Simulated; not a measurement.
# H_i (bond centre, by O) in BaTiO3 (R3m), charge −1

One charge state (−1) of a hydrogen interstitial in BaTiO3 (R3m), run in a cell of 40 host atoms with 1 H put in.

Program: an electronic-structure code. Level of theory: plane-wave PAW DFT, LDA; relaxation and single points of a defect supercell at fixed charge in a uniform background. Results are calculated unless marked as measured.

## 1. The starting structure

The cell holds 41 atoms: 8 Ba, 8 Ti, 24 O and 1 H. Cell: a = 7.891 Å, b = 7.891 Å, c = 7.891 Å, α = 89.9°, β = 89.9°, γ = 89.9°. It derives from BaTiO3 (space group R3m). Nearest the centre at fractional (0.751, 0.751, 0.373): H41 at 0.00 Å, Ti32 at 0.94 Å, O34 at 0.94 Å, O35 at 2.16 Å, O33 at 2.16 Å, O23 at 2.27 Å, O15 at 2.27 Å, Ba6 at 2.95 Å. The cell carries charge −1.

Structure file:

```xyz
41
Lattice="5.5763 3.2195 4.5610 -5.5763 3.2195 4.5610 0.0000 -6.4389 4.5610" Properties=species:S:1:pos:R:3 pbc="T T T"
Ba    0.0000    0.0000   -0.0072
Ti    0.0000    0.0000    3.4724
O    -1.3826    0.7982    4.4803
O     0.0000   -1.5964    4.4803
O     1.3826    0.7982    4.4803
Ba    0.0000   -3.2195    2.2733
Ti    0.0000   -3.2195    5.7529
O    -1.3826   -2.4212    6.7608
O     0.0000   -4.8159    6.7608
O     1.3826   -2.4212    6.7608
Ba   -2.7881    1.6097    2.2733
Ti   -2.7881    1.6097    5.7529
O    -4.1707    2.4080    6.7608
O    -2.7881    0.0133    6.7608
O    -1.4056    2.4080    6.7608
Ba   -2.7881   -1.6097    4.5538
Ti   -2.7881   -1.6097    8.0334
O    -4.1707   -0.8115    9.0413
O    -2.7881   -3.2062    9.0413
O    -1.4056   -0.8115    9.0413
Ba    2.7881    1.6097    2.2733
Ti    2.7881    1.6097    5.7529
O     1.4056    2.4080    6.7608
O     2.7881    0.0133    6.7608
O     4.1707    2.4080    6.7608
Ba    2.7881   -1.6097    4.5538
Ti    2.7881   -1.6097    8.0334
O     1.4056   -0.8115    9.0413
O     2.7881   -3.2062    9.0413
O     4.1707   -0.8115    9.0413
Ba    0.0000    3.2195    4.5538
Ti    0.0000    3.2195    8.0334
O    -1.3826    4.0177    9.0413
O     0.0000    1.6230    9.0413
O     1.3826    4.0177    9.0413
Ba    0.0000    0.0000    6.8343
Ti    0.0000    0.0000   10.3139
O    -1.3826    0.7982   11.3218
O     0.0000   -1.5964   11.3218
O     1.3826    0.7982   11.3218
H     0.0000    2.4295    8.5492
```

The host's dielectric constants go in as inputs: (6.34, 6.34, 6.04) for the electrons alone, (86.50, 86.50, 48.10) with the ions, computed on the host (DFPT, PBEsol, on the LDA cell), and a cell off the functional's own equilibrium shifts the ionic part.

The cell's shortest repeat is 7.9 Å.

The run is spin-polarised, with the moment locked to 2 μB.

## 2. Geometry, LDA

Each atom starts 0.03 Å or so off its site in a random direction: a symmetric start keeps its symmetry, and would miss off-centre moves and Jahn–Teller distortions. Forces are taken at one point at (¼, ¼, ¼). The cell holds 1 electron more than the neutral one, with a uniform background that keeps it neutral on the whole. The moment is locked at 2 μB to get this spin state; other moments, where tried, are runs of their own.

qm1_M2.relax/input.yaml reads:

```yaml
crystal:
  lattice:
    - [2.78814502, 1.60973626, 2.28049556]
    - [-2.78814502, 1.60973626, 2.28049556]
    - [0.0, -3.21947257, 2.28049553]
  atoms:
    - { symbol: Ba, position: [-0.00105269, -0.00105269, -0.00105269] }
    - { symbol: Ti, position: [0.50755083, 0.50755083, 0.50755083] }
    - { symbol: O, position: [0.48957682, 0.98544922, 0.48957682] }
    - { symbol: O, position: [0.48957682, 0.48957682, 0.98544922] }
    - { symbol: O, position: [0.98544922, 0.48957682, 0.48957682] }
  supercell: [2, 2, 2]
  defects:
    - { interstitial: { symbol: H, position: [0.750572, 0.750572, 0.373264] } }
total_charge: -1
basis:
  ecutwfc: 420
  xc_grid: 2
hamiltonian:
  xc: lda
  pseudopotentials: { kind: paw, paw: { folder: soft_1 }, xc_functional: pbe }
kpoints:
  mp_grid: { grid: [1, 1, 1], shift: [0.25, 0.25, 0.25] }
magnetization:
  spin_polarized: true
  initial_magnetization: 2
  spin_locking: { lock_magnetization: hard }
scf:
  occupations: { method: fixed }
  max_iter: 100
output:
  forces: true
  charged_corrections: { epsilon: [6.34, 6.34, 6.04], static_epsilon: [86.5, 86.5, 48.1] }
relax:
  f_tol: 0.02
  max_steps: 80
  random_displacement: { amplitude: 0.03, seed: 686 }
checkpoint:
  write: "../qm1_M2.relax.run"
  compress: false
  write_wavefunctions: true
  write_every: 100000
```

Command:

```console
$ dft run input.yaml --threads 4 --pin off --max-ram 15073MiB --backend cpu --events-out ev --progress --plain --runs-dir out
```

Numbers of over 12 decimals in the logs are rounded to 6 here.

Output:

```text
[... repeated set-up lines and file paths are left out, and long positions are rounded to six places ...]
Engine: dft, aarch64-unknown-linux-gnu
Pseudopotentials: kind: paw
Pseudopotential: Ba, paw, valence charge 10, recommended cutoff 420 eV (normal), soft_1/Ba.paw
Pseudopotential: Ti, paw, valence charge 12, recommended cutoff 420 eV (normal), soft_1/Ti.paw
Pseudopotential: O, paw, valence charge 6, recommended cutoff 420 eV (normal), soft_1/O.paw
Pseudopotential: H, paw, valence charge 1, recommended cutoff 420 eV (normal), soft_1/H.paw
Functional definition: SPW92
  exchange = slater_x
  correlation = pw_c
Crystal: 41 atoms, lattice volume = 491.293 Å³
Basis set: ecut = 420 eV, 9651 PW (Γ), exchange–correlation on 108×108×108 points (8 copies of the dense FFT grid, shifted against one another)
Bands: 203, of which v1, the nominal top of the filled ones, is band 161 counted from 1 (160 counted from 0)
Symmetry: 1 space group operations
k-points: 1
Non-local potential: Ba, projectors of the file, l = 0: 3, l = 1: 2, l = 2: 2, l = 3: 2
Non-local potential: Ti, projectors of the file, l = 0: 3, l = 1: 2, l = 2: 3, l = 3: 1
Non-local potential: O, projectors of the file, l = 0: 2, l = 1: 2, l = 2: 1
Non-local potential: H, projectors of the file, l = 0: 2, l = 1: 1
PAW form: soft (Blöchl's): semilocal exchange-correlation on the pseudo side does not see the compensation charge
PAW frozen core: Ba, regenerated for the run's functional, and the local potential with it (the file was generated under x = pbe(κ = 0.804, μ = 0.219515), c = pbe(β = 0.066725))
PAW frozen core: Ti, regenerated for the run's functional, and the local potential with it (the file was generated under x = pbe(κ = 0.804, μ = 0.219515), c = pbe(β = 0.066725))
PAW frozen core: O, regenerated for the run's functional, and the local potential with it (the file was generated under x = pbe(κ = 0.804, μ = 0.219515), c = pbe(β = 0.066725))
PAW one-centre angular grid: Ba, 194 points (default); XC on 64 Gauss nodes
PAW one-centre angular grid: Ti, 590 points (default); XC on 64 Gauss nodes
PAW one-centre angular grid: O, 110 points (default); XC on 64 Gauss nodes
PAW one-centre angular grid: H, 110 points (default); XC on 64 Gauss nodes
Initial density: superposition of atomic densities (chi_scale 0.1, normalization cell, long waves kept (reshape's long-wave potential 0.02 eV rms))
Starting moments: Σ|m| = 2 μB on 41 of 41 sites
Initial wavefunctions: pseudopotential atomic-orbital guess
Functional: x = slater, c = lda
SCF iter   1: F=—  HF=-79231.152422 eV  |F-HF|=—  |Δ(HF+E_count)|=         —  Δρ=4.85e-2 (↑4.85e-2 ↓3.18e-2)  dr2=3.38e1  dr2_m=1.24e0  M=2.000 μB ∫|m|=2.072 μB  β_m=0.30  ethr=3.10e-3  ⟨swp⟩=5.0  Hψ=1292  notcnv=0  defer=72
preconditioner: auto → Resta (q_TF=auto, 2.543 Å⁻¹)  ε∞=5.9  [insulator: Δε(μ)=0.741 eV  Ē_g=11.827 eV  n_scr=146 (ndim 8)  ℏωp=26.1 eV  f_vac=0.000  ε∞_Penn≈5.9]
spin=Collinear: Resta preconditioning applied to the charge; magnetization (m = ρ↑ − ρ↓) channel mixes plain (no charge-response kernel on spin).
SCF iter   2: F=—  HF=-79227.645300 eV  |F-HF|=—  |Δ(HF+E_count)|=    3.51e0  Δρ=2.36e-2 (↑2.36e-2 ↓1.98e-2)  dr2=1.17e1  dr2_m=2.11e-1  M=2.000 μB ∫|m|=2.012 μB  β_m=0.30  ethr=3.10e-3  ⟨swp⟩=3.0  Hψ=758  notcnv=0  defer=76
SCF iter   3: F=—  HF=-79226.729619 eV  |F-HF|=—  |Δ(HF+E_count)|=   9.16e-1  Δρ=1.83e-2 (↑1.83e-2 ↓1.39e-2)  dr2=5.28e0  dr2_m=2.75e-1  M=2.000 μB ∫|m|=2.031 μB  β_m=0.39  ethr=3.10e-3  ⟨swp⟩=2.5  Hψ=917  notcnv=0  defer=74
SCF iter   4: F=—  HF=-79226.109871 eV  |F-HF|=—  |Δ(HF+E_count)|=   6.20e-1  Δρ=1.15e-2 (↑1.15e-2 ↓5.91e-3)  dr2=2.35e0  dr2_m=7.83e-2  M=2.000 μB ∫|m|=2.055 μB  β_m=0.36  ethr=1.64e-3  ⟨swp⟩=3.0  Hψ=508  notcnv=0  defer=74
SCF iter   5: F=—  HF=-79225.933456 eV  |F-HF|=—  |Δ(HF+E_count)|=   1.76e-1  Δρ=5.50e-3 (↑5.50e-3 ↓2.94e-3)  dr2=3.84e-1  dr2_m=2.62e-2  M=2.000 μB ∫|m|=2.102 μB  β_m=0.45  ethr=7.31e-4  ⟨swp⟩=3.0  Hψ=472  notcnv=0  defer=75
SCF iter   6: F=—  HF=-79225.884574 eV  |F-HF|=—  |Δ(HF+E_count)|=   4.89e-2  Δρ=2.05e-3 (↑2.00e-3 ↓2.05e-3)  dr2=8.52e-2  dr2_m=2.04e-3  M=2.000 μB ∫|m|=2.114 μB  β_m=0.44  ethr=1.19e-4  ⟨swp⟩=2.5  Hψ=537  notcnv=0  defer=77
SCF iter   7: F=—  HF=-79225.870036 eV  |F-HF|=—  |Δ(HF+E_count)|=   1.45e-2  Δρ=1.41e-3 (↑1.41e-3 ↓7.30e-4)  dr2=2.73e-2  dr2_m=1.50e-3  M=2.000 μB ∫|m|=2.131 μB  β_m=0.51  ethr=2.64e-5  ⟨swp⟩=3.0  Hψ=482  notcnv=0  defer=80
SCF iter   8: F=—  HF=-79225.869291 eV  |F-HF|=—  |Δ(HF+E_count)|=   7.45e-4  Δρ=7.02e-4 (↑7.02e-4 ↓3.66e-4)  dr2=7.73e-3  dr2_m=2.89e-4  M=2.000 μB ∫|m|=2.144 μB  β_m=0.47  ethr=8.48e-6  ⟨swp⟩=3.0  Hψ=481  notcnv=0  defer=80
SCF iter   9: F=—  HF=-79225.869853 eV  |F-HF|=—  |Δ(HF+E_count)|=   5.61e-4  Δρ=5.60e-4 (↑5.60e-4 ↓1.70e-4)  dr2=4.50e-3  dr2_m=2.80e-4  M=2.000 μB ∫|m|=2.147 μB  β_m=0.49  ethr=2.40e-6  ⟨swp⟩=2.0  Hψ=412  notcnv=0  defer=80
SCF iter  10: F=—  HF=-79225.869725 eV  |F-HF|=—  |Δ(HF+E_count)|=   1.27e-4  Δρ=2.63e-4 (↑2.63e-4 ↓8.04e-5)  dr2=7.95e-4  dr2_m=6.80e-5  M=2.000 μB ∫|m|=2.145 μB  β_m=0.46  ethr=1.40e-6  ⟨swp⟩=2.5  Hψ=483  notcnv=0  defer=80
SCF iter  11: F=—  HF=-79225.869694 eV  |F-HF|=—  |Δ(HF+E_count)|=   3.19e-5  Δρ=9.92e-5 (↑9.92e-5 ↓3.33e-5)  dr2=1.05e-4  dr2_m=1.01e-5  M=2.000 μB ∫|m|=2.146 μB  β_m=0.57  ethr=2.47e-7  ⟨swp⟩=1.5  Hψ=450  notcnv=0  defer=80
SCF iter  12: F=—  HF=-79225.869692 eV  |F-HF|=—  |Δ(HF+E_count)|=   1.99e-6  Δρ=3.01e-5 (↑3.01e-5 ↓1.87e-5)  dr2=1.28e-5  dr2_m=5.10e-7  M=2.000 μB ∫|m|=2.146 μB  β_m=0.51  ethr=3.26e-8  ⟨swp⟩=2.5  Hψ=513  notcnv=0  defer=80
SCF iter  13: F=-79225.869687 eV  HF=-79225.869691 eV  |F-HF|=3.53e-6  |Δ(HF+E_count)|=   7.90e-7  Δρ=1.54e-5 (↑1.54e-5 ↓9.54e-6)  dr2=4.11e-6  dr2_m=1.14e-7  M=2.000 μB ∫|m|=2.146 μB  ethr=3.11e-9  ⟨swp⟩=3.5  Hψ=1014  notcnv=0
SCF 1 converged in 13 iterations: F = -79225.869687 eV  dr2 = 4.11e-6
  greatest PAW one-centre occupation: 1.000 electrons in one spin orbital (limit 2), on the Ti atom at site 31 (counted from 0), in its partial waves of l = 1
relax step   1: F+E_penalty+E_count = -79225.86968731 eV  Δ(F+E_penalty+E_count) = +0.000e0 eV  max|allowed force component| = 3.962e1 eV/Å  Δτ_max = 0.0000 Å  (13 SCF iters, dr2 threshold 1.00e-5 eV, accepted)
[... the SCF cycles and remarks between the steps are left out from here to the last step ...]
relax step   2: F+E_penalty+E_count = -79232.02253795 eV  Δ(F+E_penalty+E_count) = -6.153e0 eV  max|allowed force component| = 1.534e1 eV/Å  Δτ_max = 0.1950 Å  (13 SCF iters, dr2 threshold 1.00e-4 eV, accepted)
[...]
SCF iter   1: F=—  HF=-79238.442250 eV  |F-HF|=—  |Δ(HF+E_count)|=         —  Δρ=3.54e-4 (↑3.54e-4 ↓2.09e-4)  dr2=6.01e-4  dr2_m=9.61e-5  M=2.000 μB ∫|m|=2.210 μB  β_m=0.30  ethr=1.84e-5  ⟨swp⟩=4.0  Hψ=796  notcnv=0  defer=80
SCF iter   2: F=—  HF=-79238.442243 eV  |F-HF|=—  |Δ(HF+E_count)|=   6.62e-6  Δρ=2.85e-4 (↑2.85e-4 ↓1.51e-4)  dr2=7.09e-4  dr2_m=6.38e-5  M=2.000 μB ∫|m|=2.209 μB  β_m=0.30  ethr=1.87e-7  ⟨swp⟩=2.0  Hψ=494  notcnv=0  defer=80
SCF iter   3: F=—  HF=-79238.442245 eV  |F-HF|=—  |Δ(HF+E_count)|=   1.92e-6  Δρ=3.32e-4 (↑3.32e-4 ↓1.17e-4)  dr2=1.14e-3  dr2_m=1.04e-4  M=2.000 μB ∫|m|=2.211 μB  β_m=0.17  ethr=1.87e-7  ⟨swp⟩=2.0  Hψ=395  notcnv=0  defer=76
SCF iter   4: F=—  HF=-79238.442205 eV  |F-HF|=—  |Δ(HF+E_count)|=   4.04e-5  Δρ=8.82e-5 (↑8.82e-5 ↓5.83e-5)  dr2=6.25e-5  dr2_m=5.85e-6  M=2.000 μB ∫|m|=2.210 μB  β_m=0.23  ethr=1.87e-7  ⟨swp⟩=1.5  Hψ=334  notcnv=0  defer=74
SCF iter   5: F=—  HF=-79238.443021 eV  |F-HF|=—  |Δ(HF+E_count)|=   8.16e-4  Δρ=3.25e-5 (↑3.25e-5 ↓2.47e-5)  dr2=1.58e-5  dr2_m=6.00e-7  M=2.000 μB ∫|m|=2.210 μB  β_m=0.28  ethr=1.94e-8  ⟨swp⟩=2.0  Hψ=559  notcnv=0  defer=74
SCF iter   6: F=—  HF=-79238.443019 eV  |F-HF|=—  |Δ(HF+E_count)|=   1.54e-6  Δρ=1.61e-5 (↑1.61e-5 ↓1.42e-5)  dr2=4.18e-6  dr2_m=1.12e-7  M=2.000 μB ∫|m|=2.210 μB  β_m=0.38  ethr=4.92e-9  ⟨swp⟩=2.0  Hψ=407  notcnv=0  defer=74
SCF iter   7: F=—  HF=-79238.443019 eV  |F-HF|=—  |Δ(HF+E_count)|=   7.30e-7  Δρ=1.06e-5 (↑1.06e-5 ↓6.94e-6)  dr2=1.72e-6  dr2_m=5.80e-8  M=2.000 μB ∫|m|=2.210 μB  β_m=0.39  ethr=1.30e-9  ⟨swp⟩=2.0  Hψ=474  notcnv=0  defer=74
SCF iter   8: F=—  HF=-79238.443018 eV  |F-HF|=—  |Δ(HF+E_count)|=   2.55e-7  Δρ=4.10e-6 (↑4.10e-6 ↓3.37e-6)  dr2=1.91e-7  dr2_m=8.21e-9  M=2.000 μB ∫|m|=2.210 μB  β_m=0.45  ethr=5.33e-10  ⟨swp⟩=2.5  Hψ=504  notcnv=0  defer=74
iter 9 did not close the SCF: its close was put off for a magnetic moment that had not settled (scf_convergence_deferred on its scf_iter line)
SCF iter   9: F=-79238.443018 eV  HF=-79238.443018 eV  |F-HF|=6.55e-9  |Δ(HF+E_count)|=   2.32e-8  Δρ=2.15e-6 (↑2.15e-6 ↓1.69e-6)  dr2=3.14e-8  dr2_m=4.33e-9  M=2.000 μB ∫|m|=2.210 μB  β_m=0.55  ethr=3.11e-11  ⟨swp⟩=3.0  Hψ=978  notcnv=0
iter 10 did not close the SCF: its close was put off for a magnetic moment that had not settled (scf_convergence_deferred on its scf_iter line)
SCF iter  10: F=-79238.443018 eV  HF=-79238.443018 eV  |F-HF|=7.87e-9  |Δ(HF+E_count)|=   3.97e-9  Δρ=1.38e-6 (↑1.38e-6 ↓6.73e-7)  dr2=1.35e-8  dr2_m=2.05e-9  M=2.000 μB ∫|m|=2.210 μB  β_m=0.63  ethr=9.75e-12  ⟨swp⟩=1.0  Hψ=936  notcnv=0
SCF iter  11: F=-79238.443018 eV  HF=-79238.443018 eV  |F-HF|=4.61e-9  |Δ(HF+E_count)|=  4.66e-10  Δρ=8.43e-7 (↑8.43e-7 ↓3.44e-7)  dr2=6.11e-9  dr2_m=6.71e-10  M=2.000 μB ∫|m|=2.210 μB  ethr=4.21e-12  ⟨swp⟩=1.0  Hψ=1052  notcnv=0
SCF 14 converged in 11 iterations: F = -79238.443018 eV  dr2 = 6.11e-9
relax step  14: F+E_penalty+E_count = -79238.44301826 eV  Δ(F+E_penalty+E_count) = +5.553e-5 eV  max|allowed force component| = 1.899e-2 eV/Å  Δτ_max = 0.0074 Å  (11 SCF iters, accepted)
NSCF: frozen V_eff on 1 k-points
the band table was solved once a step of the walk had ended and its energy, with any forces and stress, was formed, with the checks that follow a solve (1840 applications of the Hamiltonian). They found nothing against the state; [...]
SCF converged after 11 iterations
Stability checked in part: among states of this total moment the steps that led to this state did not find it unstable. No probe was made; neither looks for a lower state of another moment (fixed_total_moment; see scf.lower_state_search)
Magnetization: 2.0000 μB (162.0000 up, 160.0000 down)
Absolute magnetization: 2.2125 μB (∫|ρ↑−ρ↓|, with the PAW one-centre terms)
Spin contamination: 0.0036 ħ² per cell (⟨S²⟩ above its minimum at these occupations)
Per-site moments (μB) at R_I (Å): [(0.00333859, 1.134755), (0.141400, 0.803956), (-0.00203087, 0.815427), [... 38 left out ...]
Free energy (F): -79238.443018 eV
Harris-Foulkes:  -79238.443018 eV  (|F-HF|=4.61e-9)
Internal energy: -79238.443018 eV  (E = F + TS)
E sigma→0 (E₀):  -79238.443018 eV
Fermi energy:    13.204476 (↑ 13.204476, ↓ 10.409634) eV
--- Per-component energies (eV) ---
  E_band       = -947.051587
  E_kinetic    = 7616.031241
  E_local      = -17068.671924  (includes V_loc(G=0)·N_el)
  E_nonlocal   = 2582.637285
  E_hartree    = 6577.540948
  E_xc         = -4239.774788
  E_vxc        = -4435.120973  (∫ρ·V_xc dr)
  E_paw        = -51799.959302  (= ΣΔE_a)
  E_vpaw       = -2797.026438  (= ΣTr[D̂ρ^β])
  E_aug_tail   = 0.017282  (compensation charges beyond the density's cutoff)
  E_ewald      = -22913.457640
  E_core_change = 7.193879  (= ΣΔE_core)
  E_smearing   = -0.000000  (= −TS)
  E_closure    = 0.000000  (closes the sum)
  E_deformation_potential = -22.664645  (in the stress; not in F)
  Σ components = -79238.443018   (vs F -79238.443018, Δ=0.00e0)
--- Forces (eV/Å), atoms counted from 1 ---
  atom   1  Ba    -0.00267038    -0.00024557    -0.00108515
  atom   2  Ti     0.00374904     0.00264092    -0.00454660
  [... 3 atoms left out ...]
  atom   6  Ba     0.00085704    -0.00271331     0.00313902
  [... 8 atoms left out ...]
  atom  15  O     -0.00612018     0.00151487     0.00583283
  atom  16  Ba    -0.00224776     0.00024021    -0.00136575
  [... 6 atoms left out ...]
  atom  23  O     -0.00038681    -0.00774796    -0.00751619
  [... 2 atoms left out ...]
  atom  26  Ba     0.00218030    -0.00148278     0.00188589
  [... 5 atoms left out ...]
  atom  32  Ti     0.00030172     0.00667587    -0.00856567
  atom  33  O     -0.00453582    -0.00902929    -0.00133427
  atom  34  O      0.00898405     0.00189794    -0.00166153
  atom  35  O     -0.00811132     0.00183044     0.00658168
  [... 5 atoms left out ...]
  atom  41  H      0.00344696    -0.00308387    -0.00055643
  max |Σ_I F_I| component: 5.88e-6 eV/Å
--- Charged-cell corrections in eV (Makov–Payne, q = -1.000 e, ε = [86.500, 86.500, 48.100]) ---
  F (periodic)     = -79238.443018  (uncorrected; the corrections below are reported, never added to it)
  E_corr1          = +0.036617  (monopole, q²α_M/2ε̄L, of the cell on which ε is isotropic)
  F Makov-Payne    = -79238.406401  (F + E_corr1; no measured alignment; for a localised charge, not one spread in a band: unchecked)
  no potential alignment in this run, which stands beside a crystal: run the host's input off dft write-host-input, and read the two finished runs by dft place-levels (neither reads a slab, a wire or a sheet, whose cell leaves a vacuum)
--- Band table (eV) ---
  k-point 0 ↑: bands = ["-44.7717", "-44.7432", "-44.7403", "-44.7322", [... 195 left out ...] "17.7083", "17.8416", "18.0247", "18.1097"]
  k-point 0 ↓: bands = ["-44.6019", "-44.5609", "-44.5394", "-44.5273", [... 195 left out ...] "17.7163", "17.8660", "18.0567", "18.1271"]
--- Relaxed structure (14 steps of the walk, 14 accepted, 0 SCFs on fresh bases) ---
  F+E_penalty+E_count = -79238.44301826 eV   max|allowed force component| = 1.899e-2 eV/Å
  atoms:
    - { symbol: Ba, position: [-0.001334, 0.004254, -0.006518] }
    - { symbol: Ti, position: [0.246831, 0.248090, 0.243533] }
    [... 3 atoms left out ...]
    - { symbol: Ba, position: [-0.001401, -0.000163, 0.494143] }
    [... 8 atoms left out ...]
    - { symbol: O, position: [0.497490, 0.753651, 0.240384] }
    - { symbol: Ba, position: [0.011247, 0.493582, 0.497718] }
    [... 6 atoms left out ...]
    - { symbol: O, position: [0.746231, 0.507312, 0.262381] }
    [... 2 atoms left out ...]
    - { symbol: Ba, position: [0.495275, -0.000419, 0.494242] }
    [... 5 atoms left out ...]
    - { symbol: Ti, position: [0.746451, 0.760833, 0.226895] }
    - { symbol: O, position: [0.746375, 1.001446, 0.244393] }
    - { symbol: O, position: [0.747099, 0.746282, 0.492461] }
    - { symbol: O, position: [0.996033, 0.753366, 0.240433] }
    [... 5 atoms left out ...]
    - { symbol: H, position: [0.746516, 0.627893, 0.448429] }
```

Wall time 2.8 min (4 threads of Arm Neoverse V1, shared host); peak memory 1.4 GiB; 11 min of CPU time.

Step by step:

```csv
step,energy less that of the first step (eV),largest force component (eV/Å)
1,0.0000,39.6182
2,-6.1529,15.3390
3,-9.3631,6.3089
4,-10.3360,2.5295
5,-10.7012,1.2964
6,-11.1201,1.8558
7,-11.4773,2.3803
8,-11.9640,2.2152
9,-12.3058,1.4675
10,-12.5247,0.2806
11,-12.5491,0.5502
12,-12.5698,0.3195
13,-12.5734,0.0450
14,-12.5733,0.0190
```

The atoms that moved most (Å, from the sites as typed, ahead of the random displacement, the mean shift of all atoms taken out):

```csv
atom,dx,dy,dz,length
H41,0.665,-0.894,-0.233,1.138
Ti32,-0.077,0.170,-0.122,0.223
O23,-0.070,-0.064,0.156,0.182
Ba36,-0.057,-0.063,-0.117,0.144
Ba16,0.102,0.028,0.021,0.108
Ti2,-0.004,0.023,-0.102,0.105
Ti12,-0.019,0.032,-0.091,0.098
Ti27,-0.024,0.034,-0.086,0.095
```

The largest force component ends at 0.0190 eV/Å, within the tolerance of 0.02 eV/Å. The energy fell by 12.57 eV, counted from the randomly displaced start.

Neighbours of H41 at the end:

```csv
atom,distance (Å)
O34,0.997
O23,1.750
Ti32,2.038
Ba36,2.373
Ba16,2.374
O28,2.513
Ti37,2.589
O15,2.746
O35,2.747
```

[end of part 1 of 2]

[Logs are printed without paths, hosts, clocks, repeated set-up lines and the standing remarks that a program may print on its own settings, such as how far it seeks lower states.]

[Hosts, paths, dates, database ids (printed as entryN), source tags and the programs' standing remarks are cut or masked in the printed files.]

[A defect's name tells the site on which it was built; relaxed atoms can leave that site.]

[For some hosts the program warned that the k-mesh of the response run may be too coarse for force constants and the static dielectric constant; such warnings are not shown here.]
